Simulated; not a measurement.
# Surface energy of Sr(111) from slabs of 4, 6 and 8 layers, with a forecast for 13 layers

The surface energy of a metal helps to decide which facets its crystals show. It is also a small difference between large total energies, so a calculation that is sound in every run can still be spoiled in the subtraction. For strontium the questions are what three thin Sr(111) slabs tell about a bulk-like layer and about the surface, whether they foretell the energy of a slab of 13 layers, and what happens if the bulk energy is taken from a separate run.

The slabs are unrelaxed cuts of the crystal with one atom a layer, and their energies are computed with the PBE functional. Starting structures of one or more of the runs came from the Crystallography Open Database.

| quantity | symbol | value | unit | origin |
| --- | --- | --- | --- | --- |
| total energy of the slab of 4 layers, one atom a layer | $E_{4}$ | −14176.1928 | eV | computed [1] |
| total energy of the slab of 6 layers, one atom a layer | $E_{6}$ | −21264.6352 | eV | computed [1] |
| total energy of the slab of 8 layers, one atom a layer | $E_{8}$ | −28353.0751 | eV | computed [1] |
| area of the surface cell | $A$ | 16.01 | Å² | from the cell, at the measured lattice constant |
| round value near the energy a layer, taken off to keep the numbers small | $\varepsilon_0$ | −3544.22 | eV | chosen origin |
| energy an atom of bulk Sr, separate run at its relaxed volume | $\varepsilon'$ | −3544.2223 | eV | computed [2] |

[1] Computed: unnamed code, plane-wave DFT, PBE, built-in PAW.

[2] Computed: unnamed code, plane-wave PAW DFT, PBE; relaxation of a reference phase for chemical potentials.

Constants: 16.0218 J/m² per eV/Å².

## A student's solution

*This solution contains a mistake.*

Each layer adds the energy $\varepsilon$ of a bulk atom, and the surface adds a constant. I subtract $N\varepsilon_0$ to keep the digits:

$$y_4=-14176.1928-4\times(-3544.22)=0.6872\ \text{eV}$$

$$y_6=-21264.6352-6\times(-3544.22)=0.6848\ \text{eV}$$

$$y_8=-28353.0751-8\times(-3544.22)=0.6849\ \text{eV}$$

For three equally spaced points the least-squares slope is that between the outer two:

$$s=\frac{0.6849-0.6872}{8-4}=-5.75\times10^{-4}\ \text{eV}$$

The line passes through the mean point, at $N=6$ and $\bar y=(0.6872+0.6848+0.6849)/3=0.68563$ eV. The intercept is therefore

$$I=0.68563-6\times(-5.75\times10^{-4})=0.6891\ \text{eV}$$

This is the energy of the surface, so I divide by the area:

$$\gamma=\frac{0.6891}{16.01}\times16.0218=0.690\ \text{J/m}^2$$

## Tutor's comments: a slab has two faces

The line is right, but its intercept is the energy of two faces, and the student has given all of it to one.

Putting the answer back into the slab would have shown this. If one face cost 0.69 eV a cell, two would cost about 1.4 eV, yet every $y$ above is about 0.69 eV. Bond counting gives the same warning. An atom in a close-packed face has lost three of its twelve neighbours, while the intercept pays for three on the top face and three on the bottom.

## From layer energies to a straight line

Share the total energy out among the layers. Let a face change the energy of the $i$-th layer beneath it by $\delta_i$, which dies away with depth. The first approximation is that the effects of the two faces add:

$$E(N)=\sum_{i=1}^{N}\left(\varepsilon+\delta_i+\delta_{N+1-i}\right)=N\varepsilon+2\sum_{i=1}^{N}\delta_i$$

The two sums are equal because the faces are equivalent. The second approximation is to extend the sum to infinity, which is allowed once $\delta_i$ is negligible beyond the slab's thickness. The infinite sum is the excess energy of one face, $A\gamma$, so

$$E(N)=2A\gamma+N\varepsilon$$

With $y_N=E(N)-N\varepsilon_0$ this becomes

$$y_N=I+sN,\qquad I=2A\gamma,\qquad s=\varepsilon-\varepsilon_0$$

Least squares makes $Q=\sum_i(y_i-I-sN_i)^2$ smallest. Setting $\partial Q/\partial I=0$ gives $I=\bar y-s\bar N$. Setting $\partial Q/\partial s=0$ and inserting this $I$ gives

$$\sum_i N_i\left[(y_i-\bar y)-s(N_i-\bar N)\right]=0$$

The brackets sum to zero, so $N_i$ in front may be replaced by $N_i-\bar N$. Hence

$$s=\frac{\sum_i(N_i-\bar N)(y_i-\bar y)}{S_{NN}},\qquad S_{NN}=\sum_i(N_i-\bar N)^2$$

## The bulk-like layer, the surface and 13 layers

The student's three values of $y$ and their mean stand. With $\bar N=(4+6+8)/3=6$,

$$S_{NN}=(-2)^2+0^2+2^2=8$$

$$s=\frac{(-2)(0.6872-0.68563)+0+2(0.6849-0.68563)}{8}=-5.75\times10^{-4}\ \text{eV}$$

The energy of a bulk-like layer is

$$\varepsilon=-3544.22-5.75\times10^{-4}=-3544.2206\ \text{eV}$$

The intercept is again

$$I=0.68563-6\times(-5.75\times10^{-4})=0.6891\ \text{eV}$$

Shared between two faces, it gives

$$\gamma=\frac{I}{2A}=\frac{0.6891}{2\times16.01}\times16.0218=0.345\ \text{J/m}^2$$

For 13 layers the line gives

$$y_{13}=0.6891+13\times(-5.75\times10^{-4})=0.6816\ \text{eV}$$

so the predicted total energy is $E(13)=13\varepsilon_0+0.6816$ eV.

## Where the faces stop feeling each other

The thinner slabs and the slab of five layers, none of them used in the fit, show where the line begins.

Slab energies: the other members of the series, which the estimate doesn't use (computed: unnamed code, plane-wave DFT, PBE, built-in PAW):

| layers | E − Nε₀ (eV) |
| --- | --- |
| 1 | 0.6967 |
| 2 | 0.6713 |
| 3 | 0.6843 |
| 5 | 0.6860 |

One layer lies about 8 meV above the line, two layers about 17 meV below it and three layers about 3 meV below. Five layers miss it by only about 0.2 meV. The fitted slabs of 4, 6 and 8 layers lie off it by about +0.4, −0.8 and +0.4 meV. The line therefore holds from four layers on to within about 1 meV, and the five-layer slab gives no sign of an odd–even effect that the three even slabs would hide.

## A bulk energy from another run

If a separate bulk energy $\varepsilon'$ is subtracted, the starting equation gives

$$\gamma'(N)=\frac{E(N)-N\varepsilon'}{2A}=\gamma+\frac{N(\varepsilon-\varepsilon')}{2A}$$

The error grows with thickness. Here

$$\varepsilon-\varepsilon'=-3544.2206-(-3544.2223)=0.0017\ \text{eV}=1.7\ \text{meV}$$

For eight layers,

$$\gamma'=\frac{-28353.0751-8\times(-3544.2223)}{2\times16.01}\times16.0218=\frac{0.7033}{2\times16.01}\times16.0218=0.352\ \text{J/m}^2$$

and each further layer adds

$$\frac{d\gamma'}{dN}=\frac{0.0017}{2\times16.01}\times16.0218=8.5\times10^{-4}\ \text{J/m}^2$$

At eight layers the estimate is already about 2 % above the line's value, and thicker slabs make it worse.

The separate run used its relaxed volume, the slabs the measured lattice constant. Such a strain raises $\varepsilon$ above $\varepsilon'$, which is the sign found. Its cost is about $\tfrac12 BV(\Delta V/V)^2$ an atom, with $B$ the bulk modulus and $V$ the atomic volume. For a soft metal $BV$ is roughly 4 eV, and the full calculation puts the slabs' atomic volume about 2.6 % above the relaxed one, so the strain costs about 1.3 meV. By this estimate it accounts for most of the difference. The remainder is small enough to come from the different k mesh and smearing, or from the error of the fitted slope.

## Weighing the forecast against thicker slabs

| quantity | by hand | reference | unit | hand value less reference |
| --- | --- | --- | --- | --- |
| energy of the 13-layer slab less 13 ε₀ | 0.6816 | 0.6815 (a) | eV | +1.0×10⁻⁴ |
| surface energy | 0.345 | 0.346 (b) | J/m² | −0.0010 (−0.3 %) |

(a) Full calculation, as in [1].

(b) Full calculation at the same level: line through the slabs of 10 and 13 layers.

Both references are computed at the same level as the fitted slabs. They test the linear law and the numerical noise, and leave the functional untested.

The forecast for 13 layers agrees with the full calculation more closely than the fit can promise. A scatter of 1 meV in each slab gives the slope, which rests on the outer two, an error of about 0.4 meV a layer. Carried seven layers from the mean thickness to $N=13$, this becomes between 2 and 3 meV. The agreement to 0.1 meV is thus partly luck.

The surface energies agree too. The same slope error, carried six layers back to $N=0$, puts about 0.001 J/m² of doubt on the fitted value. The reference is the less certain of the two: its slabs of 10 and 13 layers are thick and close together, and 1 meV of scatter in each would move its intercept by 5 to 6 meV, or about 0.003 J/m².

For a real strontium surface the doubts are larger. Relaxation would lower the computed value by a per cent or two on a close-packed face. PBE errs the other way, giving surface energies of metals that are too low, by a fifth or more for the noble metals. The close agreement between slabs therefore shows that the subtraction is sound, and leaves the distance from experiment open.

Wall times in the study that this comes from, which may hold more runs than are used here (PBE, Sr, cutoff 420 eV), on shared hosts:

| run | atoms | k-mesh | hardware | wall time |
| --- | --- | --- | --- | --- |
| SCF | 1 | 11×11×1 | 2 threads of Arm Neoverse V2 | 3.4 s |
| SCF | 2 | 11×11×1 | 2 threads of Arm Neoverse V2 | 5 s |
| SCF | 3 | 11×11×1 | 2 threads of Arm Neoverse V2 | 10 s |
| SCF | 4 | 11×11×1 | 2 threads of Arm Neoverse V2 | 14 s |
| SCF | 5 | 11×11×1 | 2 threads of Arm Neoverse V2 | 20 s |
| SCF | 6 | 11×11×1 | 2 threads of Arm Neoverse V2 | 27 s |
| SCF | 8 | 11×11×1 | 2 threads of Arm Neoverse V2 | 48 s |
| SCF | 10 | 11×11×1 | 2 threads of Arm Neoverse V2 | 80 s |
| SCF | 13 | 11×11×1 | 2 threads of Arm Neoverse V2 | 2.4 min |
| cell relaxation | 1 | 11×11×11 | 1 thread of Intel Xeon at 2.80GHz (Skylake/Cascade Lake) | 6.4 s |
